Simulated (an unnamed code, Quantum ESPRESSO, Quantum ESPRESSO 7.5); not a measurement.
# The basal face of Cd: relaxation and work function

Wanted: relaxation and work function of Cd(0001).

Program: Quantum ESPRESSO 7.5. Level of theory: plane-wave DFT, PBE, GBRV ultrasoft pseudopotentials (geometry and cross-check by the unnamed code with PAW datasets; geometry under PBE). Results are calculated unless marked as measured.

**What experiment says.**

For Cd (polycrystalline sample, no single face), “Anisotropic work function of elemental crystals” (2019, arxiv:1902.07811) quotes earlier work: work function, loosely compared (polycrystalline sample, no single face) 4.08 eV.

### 1. Set-up

The cell holds 6 atoms: 6 Cd. Its edges and angles: a = 2.980 Å, b = 2.980 Å, c = 30.051 Å, α = 90.0°, β = 90.0°, γ = 60.0°. It derives from Cd. Vacuum lies along c.

### 2. Relaxation with the unnamed code of (0001)

A relaxation in the unnamed code fixes the structure of this slab for the runs on it.

File input.yaml:

```yaml
crystal:
  lattice:
    - [2.98, 0.0, 0.0]
    - [1.49, 2.5807557033, 0.0]
    - [0.0, 0.0, 30.0507]
  atoms:
    - { symbol: Cd, position: [0.6666666667, 0.6666666667, 0.2662167603] }
    - { symbol: Cd, position: [0.0, 0.0, 0.3597300562] }
    - { symbol: Cd, position: [0.6666666667, 0.6666666667, 0.4532433521] }
    - { symbol: Cd, position: [0.0, 0.0, 0.5467566479] }
    - { symbol: Cd, position: [0.6666666667, 0.6666666667, 0.6402699438] }
    - { symbol: Cd, position: [0.0, 0.0, 0.7337832397] }
kpoints:
  mp_grid: { grid: [12, 12, 1] }
hamiltonian:
  xc: pbe
scf:
  occupations: { method: fermi_dirac, width: 0.1 }
  convergence: { dr2_threshold: 1.0e-08 }
efield:
  axis: 3
  dipole_correction: true
  ramp_position: 0.97
  ramp_width: 0.04
relax:
  f_tol: 0.01
  constraints: [{ sites: [2, 3] }]
output:
  write_potential: true
  write_density: true
  volumetric_format: npy
```

Run with:

```
$ dft run input.yaml --threads 4 --pin off --max-ram 8192MiB --backend cpu --events-out ev --progress --plain --runs-dir out
```

Numbers of over 12 decimals in the logs are rounded to 6 here.

The log of the run:

```text
Engine: dft, aarch64-unknown-linux-gnu
Pseudopotentials: kind: paw
Pseudopotential: Cd, paw, valence charge 20, recommended cutoff 420 eV (normal), Cd.paw
Functional definition: PBE
  parameter kappa = 0.804
  parameter beta = 0.066725
  exchange = pbe_x(kappa = kappa, mu = beta*pi^2/3)
  correlation = pbe_c(beta = beta)
Crystal: 6 atoms, lattice volume = 231.109 Å³
Basis set: ecut = 420 eV, 4385 PW (Γ), exchange–correlation on 40×40×432 points (8 copies of the dense FFT grid, shifted against one another)
Bands: 72, of which v1, the nominal top of the filled ones, is band 60 counted from 1 (59 counted from 0)
Symmetry: 6 space group operations
k-points: 19 of 144 (time reversal used)
Non-local potential: Cd, projectors of the file, l = 0: 3, l = 1: 2, l = 2: 2, l = 3: 1
PAW form: soft (Blöchl's): semilocal exchange-correlation on the pseudo side does not see the compensation charge
PAW one-centre angular grid: Cd, 590 points (default); XC on 64 Gauss nodes
Initial density: superposition of atomic densities (neutral atoms: chi_scale 0, normalization atom), corrected by the library's trained network
Initial wavefunctions: pseudopotential atomic-orbital guess
Functional: x = pbe(κ = 0.804, μ = 0.219515), c = pbe(β = 0.066725)
SCF iter   1: F=—  HF=-49526.526582 eV  |F-HF|=—  |Δ(HF+E_count)|=         —  Δρ=1.53e-3  dr2=1.10e-1  ethr=1.77e-3  p=0.001 e·Å  D=7.91e-4 V/Å  ΔV_dip=-0.02 eV  dr2_dipole=3.93e-4  V_vac-E_F(+/−)=3.77/3.80 eV  ⟨swp⟩=8.3  Hψ=5430  notcnv=0  defer=24
efield: sawtooth ramp at fractional position 0.9700 (set: `efield.ramp_position`, or a place that a band, a saddle search or an elastic batch's reference lends), width 0.0400; the density the first Hamiltonian is built on has a dipole p = 0.001 e·Å; the dipole correction subtracts the counter field D = 7.91e-4 V/Å, which shifts the + side's vacuum level by -0.02 eV against the − side's; the planar-averaged density in the ramp window peaks in size at 4.9e-5 e/Å³
preconditioner: auto → LDOS  [metal: Δε(μ)=0.125 eV  Ē_g=12.376 eV  σ=0.100 eV  W_gap=0.30  n_scr=40 (ndim 8)  ℏωp=20.7 eV  f_vac=0.424  D(μ)=1.52/eV (n_scr^D=10)  β→1.0]
SCF iter   2: F=—  HF=-49526.518034 eV  |F-HF|=—  |Δ(HF+E_count)|=   8.55e-3  Δρ=1.28e-3  dr2=7.17e-3  ethr=9.16e-5  p=0.000 e·Å  D=1.05e-4 V/Å  ΔV_dip=-0.00 eV  dr2_dipole=1.36e-6  V_vac-E_F(+/−)=3.81/3.81 eV  ⟨swp⟩=2.1  Hψ=2226  notcnv=0  defer=44
SCF iter   3: F=—  HF=-49526.516970 eV  |F-HF|=—  |Δ(HF+E_count)|=   1.06e-3  Δρ=7.02e-4  dr2=1.75e-3  ethr=5.98e-6  p=0.000 e·Å  D=3.94e-5 V/Å  ΔV_dip=-0.00 eV  dr2_dipole=4.72e-7  V_vac-E_F(+/−)=3.79/3.80 eV  ⟨swp⟩=2.0  Hψ=2182  notcnv=0  defer=44
SCF iter   4: F=—  HF=-49526.516588 eV  |F-HF|=—  |Δ(HF+E_count)|=   3.82e-4  Δρ=5.88e-5  dr2=7.46e-5  ethr=1.46e-6  p=0.000 e·Å  D=2.82e-5 V/Å  ΔV_dip=-0.00 eV  dr2_dipole=2.08e-7  V_vac-E_F(+/−)=3.80/3.80 eV  ⟨swp⟩=2.0  Hψ=1995  notcnv=0  defer=44
SCF iter   5: F=—  HF=-49526.516560 eV  |F-HF|=—  |Δ(HF+E_count)|=   2.76e-5  Δρ=3.38e-5  dr2=2.29e-6  ethr=6.22e-8  p=0.000 e·Å  D=5.51e-6 V/Å  ΔV_dip=-0.00 eV  dr2_dipole=9.30e-10  V_vac-E_F(+/−)=3.80/3.80 eV  ⟨swp⟩=2.1  Hψ=1849  notcnv=0  defer=44
SCF iter   6: F=—  HF=-49526.516850 eV  |F-HF|=—  |Δ(HF+E_count)|=   2.89e-4  Δρ=6.89e-6  dr2=2.01e-7  ethr=1.91e-9  p=0.000 e·Å  D=3.40e-6 V/Å  ΔV_dip=-0.00 eV  dr2_dipole=1.19e-10  V_vac-E_F(+/−)=3.80/3.80 eV  ⟨swp⟩=2.0  Hψ=2149  notcnv=0  defer=44
SCF iter   7: F=—  HF=-49526.516850 eV  |F-HF|=—  |Δ(HF+E_count)|=   8.40e-8  Δρ=2.13e-6  dr2=2.79e-8  ethr=1.67e-10  p=0.000 e·Å  D=1.94e-6 V/Å  ΔV_dip=-0.00 eV  dr2_dipole=8.74e-11  V_vac-E_F(+/−)=3.80/3.80 eV  ⟨swp⟩=2.0  Hψ=1924  notcnv=0  defer=44
SCF iter   8: F=-49526.516850 eV  HF=-49526.516850 eV  |F-HF|=2.91e-11  |Δ(HF+E_count)|=   9.01e-9  Δρ=5.83e-7  dr2=1.25e-9  ethr=8.33e-12  p=0.000 e·Å  D=8.36e-7 V/Å  ΔV_dip=-0.00 eV  dr2_dipole=3.24e-12  V_vac-E_F(+/−)=3.80/3.80 eV  ⟨swp⟩=8.3  Hψ=7806  notcnv=0
SCF 1 converged in 8 iterations: F = -49526.516850 eV  dr2 = 1.25e-9
  greatest PAW one-centre occupation: 1.000 electrons in one spin orbital (limit 2), on the Cd atom at site 4 (counted from 0), in its partial waves of l = 0
relax step   1: F+E_penalty+E_count = -49526.51684971 eV  Δ(F+E_penalty+E_count) = +0.000e0 eV  max|allowed force component| = 1.212e-1 eV/Å  Δτ_max = 0.0000 Å  (8 SCF iters, accepted)
Initial density: handed on by an earlier stage of this run
Initial wavefunctions: those handed on with the density
iter 1 solved again at ethr=1.70e-5 eV; its pass at ethr=3.10e-3 eV (dr2=2.04e-2 eV) is discarded
SCF iter   1: F=—  HF=-49526.544116 eV  |F-HF|=—  |Δ(HF+E_count)|=         —  Δρ=3.15e-3  dr2=1.88e-2  ethr=1.70e-5  p=0.000 e·Å  D=7.94e-7 V/Å  ΔV_dip=-0.00 eV  dr2_dipole=3.42e-12  V_vac-E_F(+/−)=3.83/3.83 eV  ⟨swp⟩=2.0  Hψ=5495  notcnv=0  defer=34
efield: sawtooth ramp at fractional position 0.9700 (set: `efield.ramp_position`, or a place that a band, a saddle search or an elastic batch's reference lends), width 0.0400; the density the first Hamiltonian is built on has a dipole p = 0.000 e·Å; the dipole correction subtracts the counter field D = 7.94e-7 V/Å, which shifts the + side's vacuum level by -0.00 eV against the − side's; the planar-averaged density in the ramp window peaks in size at 5.6e-7 e/Å³
preconditioner: auto → LDOS  [metal: Δε(μ)=0.070 eV  Ē_g=12.321 eV  σ=0.100 eV  W_gap=0.17  n_scr=40 (ndim 8)  ℏωp=20.7 eV  f_vac=0.411  D(μ)=1.59/eV (n_scr^D=10)  β→1.0]
SCF iter   2: F=—  HF=-49526.548758 eV  |F-HF|=—  |Δ(HF+E_count)|=   4.64e-3  Δρ=1.66e-3  dr2=1.72e-2  ethr=1.57e-5  p=0.000 e·Å  D=1.07e-5 V/Å  ΔV_dip=-0.00 eV  dr2_dipole=1.69e-8  V_vac-E_F(+/−)=3.76/3.76 eV  ⟨swp⟩=2.1  Hψ=2216  notcnv=0  defer=34
SCF iter   3: F=—  HF=-49526.546098 eV  |F-HF|=—  |Δ(HF+E_count)|=   2.66e-3  Δρ=3.88e-4  dr2=3.72e-4  ethr=1.44e-5  p=-0.000 e·Å  D=-2.30e-6 V/Å  ΔV_dip=0.00 eV  dr2_dipole=8.32e-10  V_vac-E_F(+/−)=3.80/3.80 eV  ⟨swp⟩=2.0  Hψ=2023  notcnv=0  defer=34
SCF iter   4: F=—  HF=-49526.546203 eV  |F-HF|=—  |Δ(HF+E_count)|=   1.06e-4  Δρ=1.99e-4  dr2=9.94e-5  ethr=3.10e-7  p=0.000 e·Å  D=5.78e-6 V/Å  ΔV_dip=-0.00 eV  dr2_dipole=8.63e-11  V_vac-E_F(+/−)=3.79/3.79 eV  ⟨swp⟩=2.0  Hψ=2131  notcnv=0  defer=34
SCF iter   5: F=—  HF=-49526.546170 eV  |F-HF|=—  |Δ(HF+E_count)|=   3.31e-5  Δρ=3.89e-5  dr2=5.02e-6  ethr=8.29e-8  p=0.000 e·Å  D=3.75e-7 V/Å  ΔV_dip=-0.00 eV  dr2_dipole=6.06e-10  V_vac-E_F(+/−)=3.79/3.79 eV  ⟨swp⟩=2.0  Hψ=2125  notcnv=0  defer=34
SCF iter   6: F=—  HF=-49526.546439 eV  |F-HF|=—  |Δ(HF+E_count)|=   2.69e-4  Δρ=8.95e-6  dr2=1.89e-7  ethr=4.18e-9  p=0.000 e·Å  D=1.03e-6 V/Å  ΔV_dip=-0.00 eV  dr2_dipole=7.67e-11  V_vac-E_F(+/−)=3.79/3.79 eV  ⟨swp⟩=2.2  Hψ=2048  notcnv=0  defer=37
SCF iter   7: F=—  HF=-49526.546439 eV  |F-HF|=—  |Δ(HF+E_count)|=   1.54e-7  Δρ=2.90e-6  dr2=2.45e-8  ethr=1.57e-10  p=0.000 e·Å  D=6.20e-7 V/Å  ΔV_dip=-0.00 eV  dr2_dipole=4.62e-11  V_vac-E_F(+/−)=3.79/3.79 eV  ⟨swp⟩=2.1  Hψ=2036  notcnv=0  defer=37
SCF iter   8: F=-49526.546439 eV  HF=-49526.546439 eV  |F-HF|=1.40e-9  |Δ(HF+E_count)|=   5.76e-9  Δρ=6.60e-7  dr2=7.25e-10  ethr=8.33e-12  p=0.000 e·Å  D=7.18e-7 V/Å  ΔV_dip=-0.00 eV  dr2_dipole=7.29e-12  V_vac-E_F(+/−)=3.79/3.79 eV  ⟨swp⟩=8.2  Hψ=8033  notcnv=0
SCF 2 converged in 8 iterations: F = -49526.546439 eV  dr2 = 7.25e-10
  greatest PAW one-centre occupation: 1.000 electrons in one spin orbital (limit 2), on the Cd atom at site 1 (counted from 0), in its partial waves of l = 0
relax step   2: F+E_penalty+E_count = -49526.54643901 eV  Δ(F+E_penalty+E_count) = -2.959e-2 eV  max|allowed force component| = 2.188e-2 eV/Å  Δτ_max = 0.1941 Å  (8 SCF iters, accepted)
SCF iter   1: F=—  HF=-49526.548758 eV  |F-HF|=—  |Δ(HF+E_count)|=         —  Δρ=1.36e-3  dr2=3.77e-3  ethr=2.79e-5  p=0.000 e·Å  D=8.55e-7 V/Å  ΔV_dip=-0.00 eV  dr2_dipole=3.24e-11  V_vac-E_F(+/−)=3.80/3.80 eV  ⟨swp⟩=5.9  Hψ=3683  notcnv=0  defer=44
efield: sawtooth ramp at fractional position 0.9700 (set: `efield.ramp_position`, or a place that a band, a saddle search or an elastic batch's reference lends), width 0.0400; the density the first Hamiltonian is built on has a dipole p = 0.000 e·Å; the dipole correction subtracts the counter field D = 8.55e-7 V/Å, which shifts the + side's vacuum level by -0.00 eV against the − side's; the planar-averaged density in the ramp window peaks in size at 1.3e-6 e/Å³
preconditioner: auto → LDOS  [metal: Δε(μ)=0.157 eV  Ē_g=12.282 eV  σ=0.100 eV  W_gap=0.37  n_scr=40 (ndim 8)  ℏωp=20.7 eV  f_vac=0.406  D(μ)=1.52/eV (n_scr^D=10)  β→1.0]
SCF iter   2: F=—  HF=-49526.549503 eV  |F-HF|=—  |Δ(HF+E_count)|=   7.44e-4  Δρ=7.08e-4  dr2=3.17e-3  ethr=3.15e-6  p=0.000 e·Å  D=1.55e-5 V/Å  ΔV_dip=-0.00 eV  dr2_dipole=3.29e-7  V_vac-E_F(+/−)=3.78/3.78 eV  ⟨swp⟩=2.0  Hψ=2302  notcnv=0  defer=45
SCF iter   3: F=—  HF=-49526.549009 eV  |F-HF|=—  |Δ(HF+E_count)|=   4.93e-4  Δρ=1.74e-4  dr2=6.60e-5  ethr=2.65e-6  p=0.000 e·Å  D=8.86e-6 V/Å  ΔV_dip=-0.00 eV  dr2_dipole=6.26e-8  V_vac-E_F(+/−)=3.79/3.79 eV  ⟨swp⟩=2.1  Hψ=1942  notcnv=0  defer=45
SCF iter   4: F=—  HF=-49526.549005 eV  |F-HF|=—  |Δ(HF+E_count)|=   4.43e-6  Δρ=7.94e-5  dr2=1.59e-5  ethr=5.50e-8  p=0.000 e·Å  D=7.14e-7 V/Å  ΔV_dip=-0.00 eV  dr2_dipole=7.60e-10  V_vac-E_F(+/−)=3.79/3.79 eV  ⟨swp⟩=2.9  Hψ=2360  notcnv=0  defer=45
SCF iter   5: F=—  HF=-49526.549021 eV  |F-HF|=—  |Δ(HF+E_count)|=   1.61e-5  Δρ=1.61e-5  dr2=1.09e-6  ethr=1.32e-8  p=0.000 e·Å  D=1.50e-6 V/Å  ΔV_dip=-0.00 eV  dr2_dipole=4.01e-10  V_vac-E_F(+/−)=3.79/3.79 eV  ⟨swp⟩=2.0  Hψ=2113  notcnv=0  defer=45
SCF iter   6: F=—  HF=-49526.549274 eV  |F-HF|=—  |Δ(HF+E_count)|=   2.53e-4  Δρ=3.73e-6  dr2=4.13e-8  ethr=9.07e-10  p=0.000 e·Å  D=9.88e-7 V/Å  ΔV_dip=-0.00 eV  dr2_dipole=2.22e-13  V_vac-E_F(+/−)=3.79/3.79 eV  ⟨swp⟩=2.0  Hψ=1955  notcnv=0  defer=45
SCF iter   7: F=-49526.549274 eV  HF=-49526.549274 eV  |F-HF|=2.10e-9  |Δ(HF+E_count)|=   3.04e-8  Δρ=1.29e-6  dr2=4.85e-9  ethr=8.33e-12  p=0.000 e·Å  D=6.76e-7 V/Å  ΔV_dip=-0.00 eV  dr2_dipole=4.05e-12  V_vac-E_F(+/−)=3.79/3.79 eV  ⟨swp⟩=8.1  Hψ=8130  notcnv=0
SCF 3 converged in 7 iterations: F = -49526.549274 eV  dr2 = 4.85e-9
relax step   3: F+E_penalty+E_count = -49526.54927374 eV  Δ(F+E_penalty+E_count) = -2.835e-3 eV  max|allowed force component| = 3.723e-3 eV/Å  Δτ_max = 0.0726 Å  (7 SCF iters, accepted)
NSCF: frozen V_eff on 19 k-points
the band table was solved once a step of the walk had ended and its energy, with any forces and stress, was formed, with the checks that follow a solve (6403 applications of the Hamiltonian). They found nothing against the state; the energy, forces and stress were not computed again (output.eigenvalues in the input reference)
WARN: The output density's exchange-correlation potential varies sharply where the density is thin. Do not read a vacuum level from v_tot or v_xc, or from such a field of the output density. On a cell that repeats whose density bears no net charge and no dipole along the vacuum's axis use v_es (v_loc + v_h of the components); under efield.dipole_correction with no amplitude use v_es + v_field, which holds any externa [...]
SCF converged after 7 iterations
Free energy (F): -49526.549274 eV
Harris-Foulkes:  -49526.549274 eV  (|F-HF|=2.10e-9)
Internal energy: -49526.499718 eV  (E = F + TS)
E sigma→0 (E₀):  -49526.524496 eV
Entropy (-TS):   -0.049556 eV (-8.259 meV/atom)
Fermi energy:    6.614405 eV
Dipole field:    D = 0.000003 V/Å  (p = 0.000004 e·Å, saw-weighted, corrected)
Work function:   Φ+ = 3.7883 eV   Φ− = 3.7884 eV
Levels:          The Fermi level and band energies are counted from a zero that moves with the ramp; work functions are not
--- Per-component energies (eV) ---
  E_band       = -3335.651594
  E_kinetic    = 3027.642877
  E_local      = -171388.835598  (includes V_loc(G=0)·N_el)
  E_nonlocal   = 191.837130
  E_hartree    = 84697.388137
  E_xc         = -1062.192710
  E_vxc        = -1332.201753  (∫ρ·V_xc dr)
  E_paw        = -24491.740534  (= ΣΔE_a)
  E_vpaw       = -3228.867561  (= ΣTr[D̂ρ^β])
  E_aug_tail   = 0.000084  (compensation charges beyond the density's cutoff)
  E_efield     = 0.000000  (sawtooth field / dipole correction)
  E_vefield    = -0.000115  (∫n·V_field dr)
  E_ewald      = 59499.400896
  E_smearing   = -0.049556  (= −TS)
  E_closure    = -0.000000  (closes the sum)
  Σ components = -49526.549274   (vs F -49526.549274, Δ=0.00e0)
--- Forces (eV/Å), atoms counted from 1 ---
  atom   1  Cd    -0.00000000     0.00000000    -0.00372182
  atom   2  Cd     0.00000000    -0.00000000     0.00137246
  atom   3  Cd    -0.00000000     0.00000000    -0.13019543
  atom   4  Cd     0.00000000    -0.00000000     0.13019565
  atom   5  Cd    -0.00000000     0.00000000    -0.00137355
  atom   6  Cd     0.00000000    -0.00000000     0.00372269
  max |Σ_I F_I| component: 1.19e-9 eV/Å
--- Band table (eV; the first three rows and the last of 19) ---
  k-point 0: bands = [... 56 lower, -0.9201, 0.0842, 1.1016, 2.3770, 4.1772, 5.7628, 7.4188, 9.1727, ... 8 higher]
  k-point 1: bands = [... 56 lower, -0.7371, 0.2585, 1.2653, 2.5102, 4.4138, 5.9564, 7.5976, 9.3327, ... 8 higher]
  k-point 2: bands = [... 56 lower, -0.2200, 0.7630, 1.7447, 2.9177, 5.0867, 6.5248, 8.1229, 9.8060, ... 8 higher]
  k-point 18: bands = [... 56 lower, 7.2407, 7.2543, 7.2543, 7.7039, 7.7308, 7.7308, 8.1927, 8.5807, ... 8 higher]
--- Relaxed structure (3 steps of the walk, 3 accepted, 0 SCFs on fresh bases) ---
  F+E_penalty+E_count = -49526.54927374 eV   max|allowed force component| = 3.723e-3 eV/Å
  atoms:
    - { symbol: Cd, position: [0.666667, 0.666667, 0.257341] }
    - { symbol: Cd, position: [0, 0, 0.354468] }
    - { symbol: Cd, position: [0.666667, 0.666667, 0.453243] }
    - { symbol: Cd, position: [0.0, 0.0, 0.546757] }
    - { symbol: Cd, position: [0.666667, 0.666667, 0.645532] }
    - { symbol: Cd, position: [0, 0, 0.742659] }
```

It took 23 s on 4 threads of Arm Neoverse V1, shared host; peak memory 0.73 GiB; 90 s of CPU time.

Step by step:

```tsv
step	energy less that of the first step (eV)	largest force component (eV/Å)
1	0.0000	0.1212
2	-0.0296	0.0219
3	-0.0324	0.0037
```

The atoms that moved most (Å):

```tsv
atom	dx	dy	dz	length
Cd1	0.000	0.000	-0.267	0.267
Cd6	0.000	0.000	0.267	0.267
Cd5	0.000	0.000	0.158	0.158
Cd2	0.000	0.000	-0.158	0.158
```

The relaxed structure:

```xyz
6
Lattice="2.9800 0.0000 0.0000 1.4900 2.5808 0.0000 0.0000 0.0000 30.0507" Properties=species:S:1:pos:R:3
Cd    2.9800    1.7205    7.7333
Cd    0.0000    0.0000   10.6520
Cd    2.9800    1.7205   13.6203
Cd    0.0000    0.0000   16.4304
Cd    2.9800    1.7205   19.3987
Cd    0.0000    0.0000   22.3174
```

The relaxation lowers the energy by 5 meV an atom. Held were the atoms numbered 3 and 4; the forces quoted are those on the free ones.

Numbers from this step:

* free energy: -49526.5493 eV
* energy at zero smearing: -49526.5245 eV
* smearing term TS: 0.04956 eV
* Fermi energy: 6.614 eV
* symmetry operations: 6
* work function of the upper face: 3.788 eV
* work function of the lower face: 3.788 eV
* dipole along the normal: 4.08e-6 e·Å

[end of part 1 of 2]

[Logs are printed without paths, hosts, clocks, repeated set-up lines and the standing remarks that a program may print on its own settings, such as how far it seeks lower states.]

[Hosts, paths, dates, database ids (printed as entryN), source tags and the programs' standing remarks are cut or masked in the printed files.]

[Maps of the electrostatic potential energy from the unnamed code leave out the sawtooth potential of an applied field or a dipole correction, so their vacuum need not be flat; planar profiles and work functions include it.]
